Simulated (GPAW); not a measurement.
# A GW chain in GPAW: WO3 (Pm-3m)

Wanted: ground state, empty states, screening and self-energy for WO3 (Pm-3m).

Main program and level: GPAW 26.7.0; LDA and many-body steps on it, plane waves.

### Step 1. Set-up

Symmetry: Pm-3m, No. 221, cubic system. Conventional cell: a = 3.806 Å, b = 3.806 Å, c = 3.806 Å, α = 90.00°, β = 90.00°, γ = 90.00°. Nearest to W lie 6 O at 1.90 Å. Nearest to O lie 2 W at 1.90 Å. Farther neighbours and most contacts between anions are not listed.

The cell and positions are those that the Materials Project relaxed with its own functionals (PBE, PBE+U or r2SCAN), kept fixed. Spin-orbit coupling is left out unless a step names it.

### Step 2. Ground state

This step: GPAW 26.7.0; DFT, LDA, plane waves, PAW.

The ground-state density comes first.

run.py

```python
import json
import numpy as np
from gpaw.mpi import world
from ase import Atoms
from gpaw import GPAW, PW, FermiDirac

atoms = Atoms(['W', 'O', 'O', 'O'],
    cell=[[3.8062047500, 0.0000000000, 0.0000000000],
      [0.0000000000, 3.8062047500, 0.0000000000],
      [0.0000000000, 0.0000000000, 3.8062047500]],
    scaled_positions=[[0.0000000000, 0.0000000000, 0.0000000000],
      [0.0000000000, 0.0000000000, 0.5000000000],
      [0.0000000000, 0.5000000000, 0.0000000000],
      [0.5000000000, 0.0000000000, 0.0000000000]],
    pbc=(True, True, True))
calc = GPAW(mode=PW(600),
    xc='LDA',
    kpts={'size': (6, 6, 6), 'gamma': True},
    occupations=FermiDirac(0.001),
    nbands=-8,
    convergence={'density': 1e-6, 'bands': -3},
    maxiter=100,
    txt='gs.txt')
atoms.calc = calc
res = {'energy': atoms.get_potential_energy()}
kpts = calc.get_ibz_k_points()
res['kpts'] = kpts
res['eigenvalues'] = [calc.get_eigenvalues(kpt=k) for k in range(len(kpts))]
res['n_electrons'] = calc.get_number_of_electrons()
calc.write('gs.gpw')

if world.rank == 0:
    with open('result.json', 'w') as f:
        json.dump(res, f, default=lambda x: x.tolist())
```

Run with:

```sh
> mpirun -n 4 gpaw python run.py
```

Numbers of over 12 decimals in the logs are rounded to 6 here.

Output:

```text
__  _  _
 | _ |_)|_||  |
 |__||  | ||/\| - 26.7.0

Input parameters:
  mode=PW(ecut=600.0),
  convergence={'density': 1e-06, 'bands': -3},
  kpts=MonkhorstPack(size=(6, 6, 6), gamma=True),
  maxiter=100,
  nbands=-8,
  occupations=Occupations(name='fermi-dirac', width=0.001, fixmagmom=False),
  xc=XC(name='LDA')
  [... matrices ...]
Diagonalizing LCAO Hamiltonian
Converting LCAO to pw mode
   .--------.
  /|        |
 * |        |
 | |        |
 | |        |
 O .--------.
 |O        /
 W---O----*

Atoms  # Å, Bohr magnetons
|   | symbol |        x |        y |        z |    initial magnetic moments |
| 0 |      W | 0.000000 | 0.000000 | 0.000000 | ( 0.0000,  0.0000,  0.0000) |
| 1 |      O | 0.000000 | 0.000000 | 1.903102 | ( 0.0000,  0.0000,  0.0000) |
| 2 |      O | 0.000000 | 1.903102 | 0.000000 | ( 0.0000,  0.0000,  0.0000) |
| 3 |      O | 1.903102 | 0.000000 | 0.000000 | ( 0.0000,  0.0000,  0.0000) |

Unit cell  # Å
| periodic |        x |        y |        z |  lengths |    angles |
|      yes | 3.806205 | 0.000000 | 0.000000 | 3.806205 | 90.000000 |
|      yes | 0.000000 | 3.806205 | 0.000000 | 3.806205 | 90.000000 |
|      yes | 0.000000 | 0.000000 | 3.806205 | 3.806205 | 90.000000 |

Number of symmetries: 48
Symmetry operations  # r_c * U_cc + t_c -> r_c
|    | kind |            matrix            |
|  0 |  E   |  1, 0, 0,  0, 1, 0,  0, 0, 1 |
|  1 |  σ   |  1, 0, 0,  0, 1, 0,  0, 0,-1 |
|  2 |  σ   |  1, 0, 0,  0, 0, 1,  0, 1, 0 |
|  3 |  C4  |  1, 0, 0,  0, 0, 1,  0,-1, 0 |
|  4 |  C4  |  1, 0, 0,  0, 0,-1,  0, 1, 0 |
|  5 |  σ   |  1, 0, 0,  0, 0,-1,  0,-1, 0 |
|  6 |  σ   |  1, 0, 0,  0,-1, 0,  0, 0, 1 |
|  7 |  C2  |  1, 0, 0,  0,-1, 0,  0, 0,-1 |
|  8 |  σ   |  0, 1, 0,  1, 0, 0,  0, 0, 1 |
|  9 |  C2  |  0, 1, 0,  1, 0, 0,  0, 0,-1 |
| 10 |  C3  |  0, 1, 0,  0, 0, 1,  1, 0, 0 |
| 11 |  S6  |  0, 1, 0,  0, 0, 1, -1, 0, 0 |
| 12 |  S6  |  0, 1, 0,  0, 0,-1,  1, 0, 0 |
| 13 |  C3  |  0, 1, 0,  0, 0,-1, -1, 0, 0 |
| 14 |  C4  |  0, 1, 0, -1, 0, 0,  0, 0, 1 |
| 15 |  S4  |  0, 1, 0, -1, 0, 0,  0, 0,-1 |
| 16 |  C3  |  0, 0, 1,  1, 0, 0,  0, 1, 0 |
| 17 |  S6  |  0, 0, 1,  1, 0, 0,  0,-1, 0 |
| 18 |  σ   |  0, 0, 1,  0, 1, 0,  1, 0, 0 |
| 19 |  C4  |  0, 0, 1,  0, 1, 0, -1, 0, 0 |
| 20 |  C2  |  0, 0, 1,  0,-1, 0,  1, 0, 0 |
| 21 |  S4  |  0, 0, 1,  0,-1, 0, -1, 0, 0 |
| 22 |  S6  |  0, 0, 1, -1, 0, 0,  0, 1, 0 |
| 23 |  C3  |  0, 0, 1, -1, 0, 0,  0,-1, 0 |
| 24 |  S6  |  0, 0,-1,  1, 0, 0,  0, 1, 0 |
| 25 |  C3  |  0, 0,-1,  1, 0, 0,  0,-1, 0 |
| 26 |  C4  |  0, 0,-1,  0, 1, 0,  1, 0, 0 |
| 27 |  σ   |  0, 0,-1,  0, 1, 0, -1, 0, 0 |
| 28 |  S4  |  0, 0,-1,  0,-1, 0,  1, 0, 0 |
| 29 |  C2  |  0, 0,-1,  0,-1, 0, -1, 0, 0 |
| 30 |  C3  |  0, 0,-1, -1, 0, 0,  0, 1, 0 |
| 31 |  S6  |  0, 0,-1, -1, 0, 0,  0,-1, 0 |
| 32 |  C4  |  0,-1, 0,  1, 0, 0,  0, 0, 1 |
| 33 |  S4  |  0,-1, 0,  1, 0, 0,  0, 0,-1 |
| 34 |  S6  |  0,-1, 0,  0, 0, 1,  1, 0, 0 |
| 35 |  C3  |  0,-1, 0,  0, 0, 1, -1, 0, 0 |
| 36 |  C3  |  0,-1, 0,  0, 0,-1,  1, 0, 0 |
| 37 |  S6  |  0,-1, 0,  0, 0,-1, -1, 0, 0 |
| 38 |  σ   |  0,-1, 0, -1, 0, 0,  0, 0, 1 |
| 39 |  C2  |  0,-1, 0, -1, 0, 0,  0, 0,-1 |
| 40 |  σ   | -1, 0, 0,  0, 1, 0,  0, 0, 1 |
| 41 |  C2  | -1, 0, 0,  0, 1, 0,  0, 0,-1 |
| 42 |  C2  | -1, 0, 0,  0, 0, 1,  0, 1, 0 |
| 43 |  S4  | -1, 0, 0,  0, 0, 1,  0,-1, 0 |
| 44 |  S4  | -1, 0, 0,  0, 0,-1,  0, 1, 0 |
| 45 |  C2  | -1, 0, 0,  0, 0,-1,  0,-1, 0 |
| 46 |  C2  | -1, 0, 0,  0,-1, 0,  0, 0, 1 |
| 47 |  i   | -1, 0, 0,  0,-1, 0,  0, 0,-1 |

BZ-sampling:
  Number of BZ points: 216
  Number of IBZ points: 20

  Monkhorst-Pack size: [6, 6, 6]
  Monkhorst-Pack shift: [0.083333, 0.083333, 0.083333]

K-points  # in reciprocal-cell coordinates
|     |                                coordinates |     weight |
|   0 | (  0.00000000,   0.00000000,   0.00000000) | 0.00462963 |
|   1 | (  0.16666667,   0.00000000,   0.00000000) | 0.02777778 |
|   2 | (  0.16666667,   0.16666667,   0.00000000) | 0.05555556 |
|   3 | (  0.16666667,   0.16666667,   0.16666667) | 0.03703704 |
|   4 | (  0.33333333,   0.00000000,   0.00000000) | 0.02777778 |
|   5 | (  0.33333333,   0.16666667,   0.00000000) | 0.11111111 |
|   6 | (  0.33333333,   0.16666667,   0.16666667) | 0.11111111 |
|   7 | (  0.33333333,   0.33333333,   0.00000000) | 0.05555556 |
|   8 | (  0.33333333,   0.33333333,   0.16666667) | 0.11111111 |
|   9 | (  0.33333333,   0.33333333,   0.33333333) | 0.03703704 |
| ... |                                            |            |
|  19 | (  0.50000000,   0.50000000,   0.50000000) | 0.00462963 |

Plane wave coefficients: 1856
Cutoff: 600.0 eV

Spin-components: 1 (collinear spins)
Bands:           24
Projectors:      21
Spin-degeneracy: 2
Datatype:        complex128

  Storage: CPU
  Wave functions: 14_123_520 bytes (3_530_880 per core)
  Projectors: 14_123_520 bytes (3_530_880 per core)
  [... matrices ...]
Parallelization:
  kpt:    4
  domain: 1
  band:   1

Density:
  Valence electrons: 32.0
  Components: 1
  Grid points: [24 24 24]
  Charge: 0.0  # |e|

Potential:
  Grid points: [24 24 24]

species:
  W:
    name:    Tungsten
    Z:       74.0
    valence: 14
    core:    60
    charge:  0.0  # [|e|]
    compensation charges:
      type: gauss
      rc: 0.40  # [Å]
      lmax: 2
    cutoffs:
      filter: 2.36  # [Å]
      core: 3.02  # [Å]
    projectors
    | kind |    occ | energy [eV] | rcut [Å] |
    |   5s |  2.000 |     -79.053 |    1.344 |
    |   6s |  2.000 |      -5.886 |    1.344 |
    |   5p |  6.000 |     -43.417 |    1.355 |
    |   6p |  0.000 |      -1.469 |    1.355 |
    |   5d |  4.000 |      -4.693 |    1.228 |
    |    d |        |      22.518 |    1.228 |

    Using partial waves for W as LCAO basis

  O:
    name:    Oxygen
    Z:       8.0
    valence: 6
    core:    2
    charge:  0.0  # [|e|]
    compensation charges:
      type: gauss
      rc: 0.21  # [Å]
      lmax: 2
    cutoffs:
      filter: 1.17  # [Å]
      core: 0.83  # [Å]
    projectors
    | kind |    occ | energy [eV] | rcut [Å] |
    |   2s |  2.000 |     -23.752 |    0.688 |
    |   2p |  4.000 |      -9.195 |    0.598 |
    |    s |        |       3.459 |    0.688 |
    |    p |        |      18.016 |    0.598 |
    |    d |        |       0.000 |    0.619 |

    Using partial waves for O as LCAO basis

Reference energy: -444599.830419  # eV

eigensolver:
  PPCG
  Converge bands: -3
  niter=2

density mixing:
  MSR1-Mixer
  Pratt-step length: 0.05
  Maximum mixing coefficient: 0.75
  Old densities: 10
  SVD Regularization: 0.005
  Good broyden scale: 1.0
  Trust region scale: 1.0
  Backstep threshold: 4.0
  History deletion threshold: 6.0
  Fourier metric: weight=20.0, sigma=0.015

occupation numbers:
  Fermi-Dirac:
    width: 0.0010  # eV

poisson solver:
  ecut: 4800.0  # eV

xc functional:
  name: None

Initialization done in: 1.673 s

convergence criteria:
- Maximum integral of absolute [dens]ity change: 1e-06 electrons / valence electron
- Maximum [total energy] change in last 3 cyles: 0.0005 eV / valence electron
- Maximum integral of absolute [eigenst]ate change: 4e-08 eV^2 / valence electron
maximum number of iterations: 100

SCF iterations
|iter     |     time |      energy | eigst |  dens |
|iter:   1|  |  -45.605731 | +0.45 |       |
|iter:   2|  |  -43.625606 | -0.57 | -0.77 |
|iter:   3|  |  -39.447195 | -0.14 | -0.83 |
|iter:   4|  |  -39.297042 | -1.41 | -1.38 |
|iter:   5|  |  -39.238678 | -1.94 | -1.61 |
|iter:   6|  |  -39.229023 | -3.20 | -2.13 |
|iter:   7|  |  -39.228221c| -2.26 | -2.74 |
|iter:   8|  |  -39.228210c| -4.67 | -3.47 |
|iter:   9|  |  -39.228207c| -3.01 | -3.85 |
|iter:  10|  |  -39.228207c| -5.62 | -4.91 |
|iter:  11|  |  -39.228207c| -8.14c| -5.75 |
|iter:  12|  |  -39.228207c| -9.38c| -6.47c|

Converged in 12 steps
SCF loop duration: 5.154 s (0.430 s/step)
Energy contributions relative to reference atoms: (reference = -444599.830419)
  [... matrices ...]
Energy contributions:
  Kinetic:          19.066952
  Coulomb:         -27.396626
  Zero:              0.419604
  External:          0.000000
  Xc:              -31.318137
  Entropy:          -0.000000
  Spinorbit:         0.000000
  ----------------------------
  Free energy:     -39.228207
  Extrapolated:    -39.228207

dipole moment: (-35.706019, -35.706019, -35.706019)  # |e|*Ang

Fermi level: 2.822
Eigenvalues  # (at kpt = [0.000, 0.000, 0.000])
| band index |      eig [eV] | occ [0-2] |
|          0 |       -71.860 |     2.000 |
|        ... |               |           |
|          8 |        -0.385 |     2.000 |
|          9 |        -0.385 |     2.000 |
|         10 |         1.574 |     2.000 |
|         11 |         1.574 |     2.000 |
|         12 |         1.574 |     2.000 |
|         13 |         1.694 |     2.000 |
|         14 |         1.694 |     2.000 |
|         15 |         1.694 |     2.000 |
|         16 |         3.262 |     0.000 |
|         17 |         3.262 |     0.000 |
|         18 |         3.262 |     0.000 |
|         19 |         8.383 |     0.000 |
|         20 |         8.383 |     0.000 |
|         21 |         9.229 |     0.000 |
|         22 |        16.900 |     0.000 |
|         23 |        19.268 |     0.000 |

Gap: 0.495 eV
Transition (v -> c):
  (s=0, k=19, n=15, [0.50, 0.50, 0.50]) -> (s=0, k=0, n=16, [0.00, 0.00, 0.00])
Direct/indirect transitions are different
Direct gap: 1.568 eV
Transition at: (s=0, k=0, n=15, [0.00, 0.00, 0.00])
# Writing to gs.gpw (mode='')
  [... matrices ...]
```

Run time: 8.5 s. Hardware: 4 MPI ranks of Arm Neoverse V1, shared host; peak memory 0.7 GiB.

This step gave:

```yaml
total_energy: -39.23 eV
gap: 0.4947 eV
k_of_the_valence_top: 0.5, 0.5, 0.5
k_of_the_conduction_bottom: 0, 0, 0
least_direct_gap: 1.568 eV
```

The gap is indirect, with the least direct gap 1.07 eV higher.

### Step 3. Empty states on the mesh, 4×4×4 mesh, 135 bands

The sums over transitions need many empty states on a uniform mesh; this step solves for them.

run.py

```python
import json
import numpy as np
from gpaw.mpi import world
from gpaw import GPAW

calc = GPAW('gs.gpw').fixed_density(kpts={'size': (4, 4, 4), 'gamma': True},
    parallel={'domain': 1, 'band': 1},
    txt='nscf.txt')
calc.diagonalize_full_hamiltonian(nbands=135)
calc.write('full.gpw', mode='all')
res = {}
kpts = calc.get_ibz_k_points()
res['kpts'] = kpts
res['eigenvalues'] = [calc.get_eigenvalues(kpt=k) for k in range(len(kpts))]
res['n_electrons'] = calc.get_number_of_electrons()

if world.rank == 0:
    with open('result.json', 'w') as f:
        json.dump(res, f, default=lambda x: x.tolist())
```

Run with:

```sh
> mpirun -n 4 gpaw python run.py
```

Output:

```text
Diagonalizing LCAO Hamiltonian
Converting LCAO to pw mode
convergence criteria:
- Maximum integral of absolute [eigenst]ate change: 4e-08 eV^2 / valence electron
maximum number of iterations: 100

SCF iterations
|iter     |     time |      energy | eigst |  dens |
|iter:   1|  |             | +0.66 |       |
|iter:   2|  |             | -0.72 |       |
|iter:   3|  |             | -1.68 |       |
|iter:   4|  |             | -3.45 |       |
|iter:   5|  |             | -5.02 |       |
|iter:   6|  |             | -6.46 |       |
|iter:   7|  |             | -7.54c|       |
SCF steps: 7
  __  _  _
 | _ |_)|_||  |
 |__||  | ||/\| - 26.7.0

Input parameters:
  mode=PW(ecut=600.0),
  convergence={'density': 1e-06, 'bands': -3},
  gpts=array([24, 24, 24]),
  kpts=MonkhorstPack(size=(4, 4, 4), gamma=True),
  maxiter=100,
  nbands=24,
  occupations=Occupations(name='fermi-dirac', width=0.001, fixmagmom=False),
  parallel={'domain': 1, 'band': 1},
  xc=XC(name='LDA')
Matrix size: 1839x1839
# Writing to full.gpw (mode='all')
  [... matrices ...]

timing:  # [seconds]
  Total: 17.889  # ━━━━━━━━━━━━━━━━━━━━━━━━━━━━━━━━━━━━━━━━━━━━━━━━━━━━━━━━━━
```

It took 23 s on 4 MPI ranks; peak memory 1.8 GiB; 92 s of CPU time.

Numbers from this step:

| Property | Result |
| --- | --- |
| gap | 0.4947 eV |
| k of the valence top | 0.5, 0.5, 0.5 |
| k of the conduction bottom | 0, 0, 0 |
| least direct gap | 1.568 eV |
| k points computed | 10 |
| lowest point of the top converged band, above the valence top | 87.0131 eV |

On this mesh the gap is 0.495 eV.

### Step 4. Screening and self-energy, 4×4×4 mesh, 125 bands, screening to 100 eV

G0W0 replaces the xc potential by the self-energy, built once from these orbitals. Only a window of levels is corrected, while the sums run over the empty bands that the input names.

This step: G0W0 on LDA, plane waves, PAW.

run.py

```python
import json
import numpy as np
from gpaw.mpi import world
from gpaw.response.g0w0 import G0W0

gw = G0W0('full.gpw',
    filename='gw',
    kpts=[0, 9],
    bands=(14, 18),
    ecut=100,
    nbands=125,
    integrate_gamma='WS',
    ppa=True)
gw.calculate()
res = {mode: {k: v for k, v in r.items() if k != 'sigma_eskwn'}
       for mode, r in gw.all_results.items()}

if world.rank == 0:
    with open('result.json', 'w') as f:
        json.dump(res, f, default=lambda x: x.tolist())
```

Run with:

```sh
> mpirun -n 4 gpaw python run.py
```

Output:

```text
Using integrator: PointIntegrator
FrequencyGridDescriptor(from 0.000+0.000j to 0.000+27.211j eV, 2 points)
Nonperiodic BCs:  [False False False]
Using integrator: PointIntegrator
FrequencyGridDescriptor(from 0.000+0.000j to 0.000+27.211j eV, 2 points)
Nonperiodic BCs:  [False False False]
  ___  _ _ _
 |   || | | |
 | | || | | |
 |__ ||_____|
 |___|

BZ k-points: Symmetries present (total): 48

  [... matrices ...]
64 k-points: 4 x 4 x 4 Monkhorst-Pack grid + [1/8,1/8,1/8]
10 k-points in the irreducible part of the Brillouin zone
       k-points in crystal coordinates                weights
   0:     0.00000000    0.00000000    0.00000000          1/64
   1:     0.25000000    0.00000000    0.00000000          6/64
   2:     0.25000000    0.25000000    0.00000000         12/64
   3:     0.25000000    0.25000000    0.25000000          8/64
   4:     0.50000000    0.00000000    0.00000000          3/64
   5:     0.50000000    0.25000000    0.00000000         12/64
   6:     0.50000000    0.25000000    0.25000000         12/64
   7:     0.50000000    0.50000000    0.00000000          3/64
   8:     0.50000000    0.50000000    0.25000000          6/64
   9:     0.50000000    0.50000000    0.50000000          1/64

Distributing spins, k-points and bands (1 x 2 x 4) over 4 processes
Number of blocks: 1

Quasi particle states:
k-points (IBZ indices): [0, 9]
Band range: (14, 18)
  [... matrices ...]
Computational parameters:
Plane wave cut-off: 100 eV
Number of bands: 125
Coulomb cutoff: None
Broadening: 0.1 eV

fxc modes: GW
Kernel: RPA
Using Godby-Needs plasmon-pole approximation:
  Fitting energy: i*E0, E0 = 1.000 Hartree
Summing all q:

Calculating screened Coulomb potential
No Coulomb truncation
FrequencyGridDescriptor(from 0.000+0.000j to 0.000+27.211j eV, 2 points)
Removing empty qpoint cache files...

Calculating chi0 body with:
    Ground state adapter containing:
    Number of spins: 1
    Number of kpoints: 64
    Number of irreducible kpoints: 10
    Number of completely occupied states: 16
    Number of partially occupied states: 16
    Occupied states memory: 3.375 M / cpu

    Linear response parametrization:
    q_c: [0.0, 0.0, 0.0]
    Number of frequency points: 2
    Planewave cutoff: 100.0
    Number of bands: 125
    Number of planewaves: 123
    Broadening (eta): 1e-06
    comm.size: 4
    kncomm.size: 4
    blockcomm.size: 1

    Memory estimate of potentially large arrays:
        chi0_wGG: 0.461700 M / cpu
Integrating chi0 body.

Symmetries of q_c:
    Direct symmetries (Uq -> q): 48
    Indirect symmetries (TUq -> q): 0
In total 48 allowed symmetries.

  [... matrices ...]
10 groups of equivalent kpoints. 84.375% reduction.

Integral kind: response function
Integrating chi0 head and wings.

Symmetries of q_c:
    Direct symmetries (Uq -> q): 48
    Indirect symmetries (TUq -> q): 0
In total 48 allowed symmetries.

  [... matrices ...]
10 groups of equivalent kpoints. 84.375% reduction.

Integral kind: response function wings

Calculating chi0 body with:
    Ground state adapter containing:
    Number of spins: 1
    Number of kpoints: 64
    Number of irreducible kpoints: 10
    Number of completely occupied states: 16
    Number of partially occupied states: 16
    Occupied states memory: 3.375 M / cpu

    Linear response parametrization:
[... the further q-points ...]

Results:
f:      Occupation numbers
eps:     KS-eigenvalues [eV]
vxc:     KS vxc [eV]
exx:     Exact exchange [eV]
sigma:   Self-energies [eV]
dsigma:  Self-energy derivatives
Z:       Renormalization factors
qp:      QP-energies [eV]

k-point 0 (0): (0.000, 0.000, 0.000)                GW
band       f     eps     vxc     exx   sigma  dsigma       Z      qp
                                                                   GW
  14   1.000   1.694 -21.649 -26.205   4.769  -0.330   0.752   1.854
  15   1.000   1.694 -21.649 -26.205   4.769  -0.330   0.752   1.854
  16   0.000   3.262 -20.539 -15.518  -3.548  -0.239   0.807   4.451
  17   0.000   3.262 -20.539 -15.518  -3.548  -0.239   0.807   4.450

k-point 1 (9): (0.500, 0.500, 0.500)                GW
band       f     eps     vxc     exx   sigma  dsigma       Z      qp
                                                                   GW
  14   1.000   2.767 -21.599 -26.297   5.013  -0.347   0.742   3.001
  15   1.000   2.767 -21.599 -26.297   5.012  -0.347   0.742   3.000
  16   0.000   8.201 -24.000 -16.924  -4.983  -0.345   0.744   9.757
  17   0.000   8.201 -24.000 -16.924  -4.984  -0.345   0.744   9.757
```

Run time: 47 s. Hardware: 4 MPI ranks; peak memory 1.3 GiB.

This step gave:

```yaml
g0w0_gap_on_the_points_computed: 1.450 eV
least_direct_g0w0_gap_on_the_computed_points: 2.596 eV
z_at_the_valence_top: 0.7423
z_at_the_conduction_bottom: 0.8071
starting_gap_on_the_mesh: 0.4947 eV
k_of_the_valence_top: 0.5, 0.5, 0.5
k_of_the_conduction_bottom: 0, 0, 0
```

The gap on the mesh goes from 0.49 eV to 1.45 eV, a correction of +0.95 eV.

Limits: finite bands, cutoff and mesh; no spin-orbit coupling; coarse k mesh. v1 is the top filled band, c1 the lowest empty one. The levels before and after the correction (eV, zero at the valence-band top of each column):

|  | conduction bottom | valence top |
| --- | --- | --- |
| Kohn-Sham | 0.49 | 0.00 |
| G0W0 | 1.45 | 0.00 |

|  | level | energy (eV) |
| --- | --- | --- |
| Kohn-Sham | Γ v2-v1 | -1.073 |
| Kohn-Sham | Γ c1-c2 | 0.495 |
| Kohn-Sham | (0.5 0.5 0.5) v2-v1 | 0.000 |
| Kohn-Sham | (0.5 0.5 0.5) c1-c2 | 5.434 |
| G0W0 | Γ v2-v1 | -1.147 |
| G0W0 | Γ c1-c2 | 1.450 |
| G0W0 | (0.5 0.5 0.5) v2-v1 | 0.000 |
| G0W0 | (0.5 0.5 0.5) c1-c2 | 6.756 |

### Step 5. Where the time went

Times are wall times on 4 MPI ranks of Arm Neoverse V1, shared host, good to a factor of about two.

| step | time | share | memory (GiB) |
| --- | --- | --- | --- |
| ground state | 8.5 s | 11 % | 0.7 |
| empty states on the mesh | 23 s | 30 % | 1.8 |
| screening and self-energy | 47 s | 60 % | 1.3 |

### Step 6. What came out

| Property | Result |
| --- | --- |
| LDA gap | 0.49 eV, indirect |
| G0W0 gap on the mesh | 1.45 eV |
| GW settings | 4×4×4 mesh, 125 bands, screening to 100 eV, Godby-Needs plasmon pole |
| known limits | not at the basis limit; no spin-orbit coupling; coarse k mesh |

G0W0 moves the gap on the mesh from 0.49 eV to 1.45 eV (+0.95 eV), with Z of 0.74 and 0.81 at the edges. Only 2 of the mesh's irreducible points were corrected, so a valley elsewhere could overtake. The dearest step here is «screening and self-energy». Bands and cutoff are finite, so the gap is not at the basis limit. The miss can reach some tenths of an eV and take either sign; the mesh is an error of its own. These stock PAW sets were not made for GW; the filled d or f shell of W lies in the frozen core, which bears on start and correction. In the G0W0 run levels were corrected at 2 k points alone, so a gap called «on the mesh» is the least over those, and an edge elsewhere would be missed. The 4×4×4 mesh is coarse for this cell, which bears on the long-range parts of exchange and screening. The many-body steps are scalar-relativistic: spin-orbit coupling is not in them.

[Paths, hosts, dates, memory and timing lines, banners, echoed tables and standing remarks are left out of the program output.]

[Logs are printed without paths, hosts, clocks, repeated set-up lines and the standing remarks that a program may print on its own settings, such as how far it seeks lower states.]

[Runs of the session that timed out or met a known fault of the program may be left out.]

[Hosts, paths, dates, database ids (printed as entryN), source tags and the programs' standing remarks are cut or masked in the printed files.]
